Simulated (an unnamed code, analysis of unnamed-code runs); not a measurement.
## Te_P under the (001) surface of SrCd2P2: energy against depth

How does the energy of Te_P change with depth under the (001) face of SrCd2P2? Model: a cell of 40 host atoms with 1 P taken out and 1 Te put in, a symmetric slab with vacuum.

Program: the unnamed code. Level of theory: plane-wave PAW DFT, PBEsol; a slab with vacuum, neutral defects. Results are calculated unless marked as measured.

## 1. Starting point

The cell holds 40 atoms: 8 Sr, 16 Cd, 15 P and 1 Te. Its edges and angles: a = 8.719 Å, b = 8.719 Å, c = 26.000 Å, α = 90.0°, β = 90.0°, γ = 60.0°. It derives from SrCd2P2 (space group P-3m1), repeated 2×2×1. Vacuum lies along c. Nearest the centre at fractional (0.667, 0.166, 0.710): Te30 at 0.00 Å, Cd26 at 2.57 Å, Cd6 at 2.57 Å, Cd36 at 2.57 Å, Sr32 at 3.15 Å, Sr2 at 3.15 Å, Sr22 at 3.15 Å, P40 at 4.36 Å.

As a file:

```xyz
40
Lattice="8.7190 0.0000 0.0000 4.3595 7.5509 0.0000 0.0000 0.0000 26.0000" Properties=species:S:1:pos:R:3
Sr   -0.0021   -0.0028    9.4409
Sr    0.0005   -0.0054   16.5602
Cd    2.1776    1.2584    7.0434
Cd    4.3570    2.5147   12.0280
Cd    2.1787    1.2533   13.9739
Cd    4.3596    2.5137   18.9543
P     4.3568    2.5143    7.5438
P     2.1775    1.2537   11.2407
P     4.3573    2.5139   14.7645
P     2.1796    1.2560   18.4570
Sr    2.1761    3.7706    9.4434
Sr    2.1799    3.7731   16.5596
Cd    4.3592    5.0314    7.0459
Cd    6.5370    6.2868   12.0232
Cd    4.3599    5.0324   13.9723
Cd    6.5414    6.2910   18.9576
P     6.5374    6.2915    7.5479
P     4.3560    5.0301   11.2371
P     6.5388    6.2881   14.7632
P     4.3605    5.0312   18.4581
Sr    4.3566   -0.0029    9.4429
Sr    4.3581   -0.0047   16.5598
Cd    6.5357    1.2531    7.0488
Cd    8.7141    2.5104   12.0282
Cd    6.5359    1.2545   13.9766
Cd    8.7181    2.5144   18.9538
P     8.7160    2.5139    7.5487
P     6.5348    1.2552   11.2369
P     8.7177    2.5123   14.7636
Te    6.5391    1.2546   18.4535
Sr    6.5370    3.7712    9.4409
Sr    6.5383    3.7724   16.5614
Cd    8.7160    5.0313    7.0486
Cd   10.8951    6.2904   12.0269
Cd    8.7173    5.0290   13.9744
Cd   10.9013    6.2891   18.9584
P    10.8966    6.2880    7.5430
P     8.7156    5.0296   11.2390
P    10.8975    6.2880   14.7622
P     8.7200    5.0317   18.4563
```

The cell's shortest repeat is 8.7 Å.

## 2. The clean slab

The slab is cut stoichiometric, symmetric and without a dipole, at the in-plane lattice of the database's bulk structure, and all its atoms relax. Miller indices refer to pymatgen's conventional standard cell, whose axes can be ordered otherwise than in the space-group symbol.

Input file slab/input.yaml:

```yaml
crystal:
  lattice:
    - [4.359522, 0.0, 0.0]
    - [2.179761, 3.775457, 0.0]
    - [0.0, 0.0, 26.0]
  atoms:
    - { symbol: Sr, position: [0.0, 0.0, 0.3593936] }
    - { symbol: Sr, position: [0.0, 0.0, 0.6406064] }
    - { symbol: Cd, position: [0.3333333, 0.3333333, 0.2567147] }
    - { symbol: Cd, position: [0.6666667, 0.6666667, 0.4620725] }
    - { symbol: Cd, position: [0.3333333, 0.3333333, 0.5379275] }
    - { symbol: Cd, position: [0.6666667, 0.6666667, 0.7432853] }
    - { symbol: P, position: [0.6666667, 0.6666667, 0.2878741] }
    - { symbol: P, position: [0.3333333, 0.3333333, 0.4309131] }
    - { symbol: P, position: [0.6666667, 0.6666667, 0.5690869] }
    - { symbol: P, position: [0.3333333, 0.3333333, 0.7121259] }
basis:
  ecutwfc: 420
  xc_grid: 2
hamiltonian:
  xc: pbesol
kpoints:
  mp_grid: { grid: [4, 4, 1] }
scf:
  occupations: { method: fermi_dirac, width: 0.01 }
  max_iter: 100
relax:
  f_tol: 0.01
  max_steps: 100
  random_displacement: { amplitude: 0.03, seed: 8181 }
output:
  forces: true
  eigenvalues: true
```

Command:

```console
$ dft run input.yaml --threads 8 --pin off --max-ram 18841MiB --backend cpu --events-out ev --progress --plain --runs-dir out
```

Numbers of over 12 decimals in the logs are rounded to 6 here.

The log of the run:

```text
[... repeated set-up lines and file paths are left out, and long positions are rounded to six places ...]
The last accepted step is kept in <dir> (removed where the run ends without a failure and the disk answers)
Engine: dft, aarch64-unknown-linux-gnu
Pseudopotentials: kind: paw
Pseudopotential: Sr, paw, valence charge 10, recommended cutoff 420 eV (normal), Sr.paw
Pseudopotential: Cd, paw, valence charge 20, recommended cutoff 420 eV (normal), Cd.paw
Pseudopotential: P, paw, valence charge 5, recommended cutoff 420 eV (normal), P.paw
Functional definition: PBEsol
  exchange = pbesol_x
  correlation = pbesol_c
Crystal: 10 atoms, lattice volume = 427.939 Å³
Basis set: ecut = 420 eV, 8421 PW (Γ), exchange–correlation on 60×60×360 points (8 copies of the dense FFT grid, shifted against one another)
Bands: 72, of which v1, the nominal top of the filled ones, is band 60 counted from 1 (59 counted from 0)
Symmetry: 1 space group operations
k-points: 10 of 16 (time reversal used)
Non-local potential: Sr, projectors of the file, l = 0: 3, l = 1: 2, l = 2: 2
Non-local potential: Cd, projectors of the file, l = 0: 3, l = 1: 2, l = 2: 2, l = 3: 1
Non-local potential: P, projectors of the file, l = 0: 2, l = 1: 2, l = 2: 2
PAW form: soft (Blöchl's): semilocal exchange-correlation on the pseudo side does not see the compensation charge
PAW frozen core: Sr, regenerated for the run's functional, and the local potential with it (the file was generated under x = pbe(κ = 0.804, μ = 0.219515), c = pbe(β = 0.066725))
PAW frozen core: Cd, regenerated for the run's functional, and the local potential with it (the file was generated under x = pbe(κ = 0.804, μ = 0.219515), c = pbe(β = 0.066725))
PAW frozen core: P, regenerated for the run's functional, and the local potential with it (the file was generated under x = pbe(κ = 0.804, μ = 0.219515), c = pbe(β = 0.066725))
PAW one-centre angular grid: Sr, 110 points (default); XC on 64 Gauss nodes
PAW one-centre angular grid: Cd, 590 points (default); XC on 64 Gauss nodes
PAW one-centre angular grid: P, 110 points (default); XC on 64 Gauss nodes
Initial density: superposition of atomic densities (neutral atoms: chi_scale 0, normalization atom), corrected by the library's trained network
Initial wavefunctions: pseudopotential atomic-orbital guess
Functional: x = pbesol(κ = 0.804, μ = 0.123457), c = pbesol(β = 0.046)
SCF iter   1: F=—  HF=-42685.460498 eV  |F-HF|=—  |Δ(HF+E_count)|=         —  Δρ=3.42e-3  dr2=7.57e-2  ethr=1.77e-3  ⟨swp⟩=13.5  Hψ=4118  notcnv=0
[...]
relax step   2: F+E_penalty+E_count = -42685.67633673 eV  Δ(F+E_penalty+E_count) = -2.283e-1 eV  max|allowed force component| = 1.812e-1 eV/Å  Δτ_max = 0.1947 Å  (6 SCF iters, dr2 threshold 5.08e-5 eV, accepted)
[...]
relax step   5: F+E_penalty+E_count = -42685.72002976 eV  Δ(F+E_penalty+E_count) = -1.020e-4 eV  max|allowed force component| = 1.410e-3 eV/Å  Δτ_max = 0.0057 Å  (5 SCF iters, accepted)
SCF converged after 5 iterations
Free energy (F): -42685.720030 eV
Harris-Foulkes:  -42685.720030 eV  (|F-HF|=2.34e-8)
Internal energy: -42685.720030 eV  (E = F + TS)
E sigma→0 (E₀):  -42685.720030 eV
Fermi energy:    3.634104 eV
--- Per-component energies (eV) ---
  E_band       = -2758.361894
  E_kinetic    = 2787.613135
  E_local      = -87016.777872  (includes V_loc(G=0)·N_el)
  E_nonlocal   = 685.286303
  E_hartree    = 42251.332307
  E_xc         = -1289.585353
  E_vxc        = -1450.526718  (∫ρ·V_xc dr)
  E_paw        = -23557.342152  (= ΣΔE_a)
  E_vpaw       = -2266.645527  (= ΣTr[D̂ρ^β])
  E_aug_tail   = 0.000056  (compensation charges beyond the density's cutoff)
  E_ewald      = 23451.932628
  E_core_change = 1.820918  (= ΣΔE_core)
  E_smearing   = -0.000000  (= −TS)
  E_closure    = -0.000000  (closes the sum)
  Σ components = -42685.720030   (vs F -42685.720030, Δ=0.00e0)
--- Forces (eV/Å), atoms counted from 1 ---
  atom   1  Sr     0.00042653     0.00019868    -0.00141001
  atom   2  Sr    -0.00010609     0.00039854     0.00121657
  atom   3  Cd     0.00004729     0.00005927    -0.00028128
  atom   4  Cd    -0.00016426     0.00016042    -0.00060047
  atom   5  Cd     0.00004447    -0.00004289     0.00049155
  atom   6  Cd    -0.00013946    -0.00015007     0.00045885
  atom   7  P     -0.00018759    -0.00014028     0.00051916
  atom   8  P     -0.00005773    -0.00029084     0.00021030
  atom   9  P      0.00009907    -0.00012834     0.00004567
  atom  10  P      0.00003595    -0.00006597    -0.00064607
  max |Σ_I F_I| component: 4.29e-6 eV/Å
--- Band table (eV; the first three rows and the last of 10) ---
  k-point 0: bands = ["-99.1111", "-99.1100", "-99.0547", "-99.0545", [... 64 left out ...] "6.2854", "6.2854", "6.6866", "7.4561"]
  k-point 1: bands = ["-99.1110", "-99.1102", "-99.0547", "-99.0545", [... 64 left out ...] "7.2069", "7.3178", "7.5079", "7.6485"]
  [... further k-points left out ...]
--- Relaxed structure (5 steps of the walk, 5 accepted, 0 SCFs on fresh bases) ---
  F+E_penalty+E_count = -42685.72002976 eV   max|allowed force component| = 1.410e-3 eV/Å
  atoms:
    - { symbol: Sr, position: [3.561890846404738e-5, -0.000926, 0.363524] }
    - { symbol: Sr, position: [0.000140, -0.000953, 0.636552] }
    - { symbol: Cd, position: [0.333383, 0.332420, 0.271643] }
    - { symbol: Cd, position: [0.666746, 0.665750, 0.462837] }
    - { symbol: Cd, position: [0.333429, 0.332412, 0.537238] }
    - { symbol: Cd, position: [0.666800, 0.665753, 0.728430] }
    - { symbol: P, position: [0.666719, 0.665757, 0.291460] }
    - { symbol: P, position: [0.333396, 0.332430, 0.432119] }
    - { symbol: P, position: [0.666767, 0.665745, 0.567956] }
    - { symbol: P, position: [0.333464, 0.332416, 0.708616] }
```

It took 22 s on 8 threads of Arm Neoverse V2, shared host; peak memory 1.3 GiB.

Step by step:

```csv
step,energy less that of the first step (eV),largest force component (eV/Å)
1,0.0000,0.9012
2,-0.2283,0.1812
3,-0.2706,0.0423
4,-0.2719,0.0232
5,-0.2720,0.0014
```

The atoms that moved most (Å, from the sites as typed, ahead of the random displacement, the mean shift of all atoms taken out):

```csv
atom,dx,dy,dz,length
Cd6,0.000,0.000,-0.387,0.387
Cd3,0.000,0.000,0.387,0.387
Sr1,0.000,0.000,0.106,0.106
Sr2,0.000,0.000,-0.106,0.106
P7,0.000,0.000,0.092,0.092
P10,0.000,0.000,-0.092,0.092
P9,0.000,0.000,-0.030,0.030
P8,0.000,0.000,0.030,0.030
```

With the common shift taken out, atoms move by up to 0.39 Å from the bulk-cut sites, and by up to 0.39 Å along the normal.

On a dense mesh the slab's energy differs by 17 meV an atom, so the supercells take one more k-point along each vector.

## 3. Does the supercell reconstruct?

The clean supercell is relaxed from displaced atoms, since a reconstruction that only the larger cell allows would otherwise be counted to the defect.

Input file pristine.relax/input.yaml:

```yaml
crystal:
  lattice:
    - [8.719044, 0.0, 0.0]
    - [4.359522, 7.550914, 0.0]
    - [0.0, 0.0, 26.0]
  atoms:
    - { symbol: Sr, position: [1.781e-05, -0.00046279, 0.36352376] }
    - { symbol: Sr, position: [6.995e-05, -0.00047675, 0.63655185] }
    - { symbol: Cd, position: [0.16669172, 0.16620987, 0.27164287] }
    - { symbol: Cd, position: [0.33337301, 0.33287482, 0.46283704] }
[... 30 atom lines left out ...]
    - { symbol: Cd, position: [0.66671472, 0.66620621, 0.53723808] }
    - { symbol: Cd, position: [0.83340013, 0.83287658, 0.72843048] }
    - { symbol: P, position: [0.83335949, 0.83287869, 0.29146034] }
    - { symbol: P, position: [0.66669786, 0.66621481, 0.43211871] }
    - { symbol: P, position: [0.83338352, 0.83287233, 0.56795629] }
    - { symbol: P, position: [0.66673177, 0.66620784, 0.70861573] }
basis:
  ecutwfc: 420
  xc_grid: 2
hamiltonian:
  xc: pbesol
kpoints:
  mp_grid: { grid: [3, 3, 1] }
scf:
  occupations: { method: fermi_dirac, width: 0.01 }
  max_iter: 100
output:
  forces: true
relax:
  f_tol: 0.015
  max_steps: 80
  random_displacement: { amplitude: 0.05, seed: 8190 }
```

The log of the run:

```text
[...]
Crystal: 40 atoms, lattice volume = 1711.756 Å³
Basis set: ecut = 420 eV, 33549 PW (Γ), exchange–correlation on 120×120×360 points (8 copies of the dense FFT grid, shifted against one another)
Bands: 288, of which v1, the nominal top of the filled ones, is band 240 counted from 1 (239 counted from 0)
Symmetry: 1 space group operations
k-points: 5 of 9 (time reversal used)
[...]
SCF iter   1: F=—  HF=-170743.288858 eV  |F-HF|=—  |Δ(HF+E_count)|=         —  Δρ=3.96e-3  dr2=4.09e-1  ethr=1.77e-3  ⟨swp⟩=10.8  Hψ=7799  notcnv=0  defer=102
[...]
SCF iter   8: F=-170743.188929 eV  HF=-170743.188929 eV  |F-HF|=3.43e-7  |Δ(HF+E_count)|=   6.43e-6  Δρ=4.88e-6  dr2=5.74e-7  ethr=1.17e-9  ⟨swp⟩=5.0  Hψ=4536  notcnv=0
SCF 1 converged in 8 iterations: F = -170743.188929 eV  dr2 = 5.74e-7
[...]
- { symbol: Cd, position: [0.333778, 0.832317, 0.462258] }
    - { symbol: Cd, position: [0.167146, 0.666178, 0.537222] }
    - { symbol: Cd, position: [0.334005, 0.832863, 0.728965] }
    - { symbol: P, position: [0.333514, 0.832937, 0.290131] }
    - { symbol: P, position: [0.166852, 0.665882, 0.432021] }
    - { symbol: P, position: [0.333898, 0.832481, 0.567642] }
    - { symbol: P, position: [0.167292, 0.666027, 0.709754] }
    - { symbol: Sr, position: [0.500189, -0.000658, 0.363016] }
    - { symbol: Sr, position: [0.500484, -0.000905, 0.636741] }
[...]
- { symbol: Sr, position: [0.500354, 0.499159, 0.362938] }
    - { symbol: Sr, position: [0.500426, 0.499313, 0.636804] }
    - { symbol: Cd, position: [0.666828, 0.666033, 0.270926] }
    - { symbol: Cd, position: [0.833382, 0.832784, 0.462397] }
    - { symbol: Cd, position: [0.667124, 0.665737, 0.537301] }
    - { symbol: Cd, position: [0.834179, 0.832613, 0.728993] }
    - { symbol: P, position: [0.833708, 0.832476, 0.289942] }
    - { symbol: P, position: [0.666892, 0.665819, 0.432096] }
    - { symbol: P, position: [0.833816, 0.832465, 0.567601] }
    - { symbol: P, position: [0.667264, 0.666088, 0.709684] }
[key lines of the parts left out:]
SCF converged after 3 iterations
Free energy (F): -170743.478735 eV
Fermi energy:    3.613149 eV
```

The job ended after 2.5 min (8 threads; peak memory 9.2 GiB; 19 min of CPU time).

Atoms end at most 0.03 Å from the small cell's positions, so the small cell's structure is at least a local minimum.

(Part 1 of 3 ends here.)

[Logs are printed without paths, hosts, clocks, repeated set-up lines and the standing remarks that a program may print on its own settings, such as how far it seeks lower states.]

[Hosts, paths, dates, database ids (printed as entryN), source tags and the programs' standing remarks are cut or masked in the printed files.]

[Maps of the electrostatic potential energy from the unnamed code leave out the sawtooth potential of an applied field or a dipole correction, so their vacuum need not be flat.]
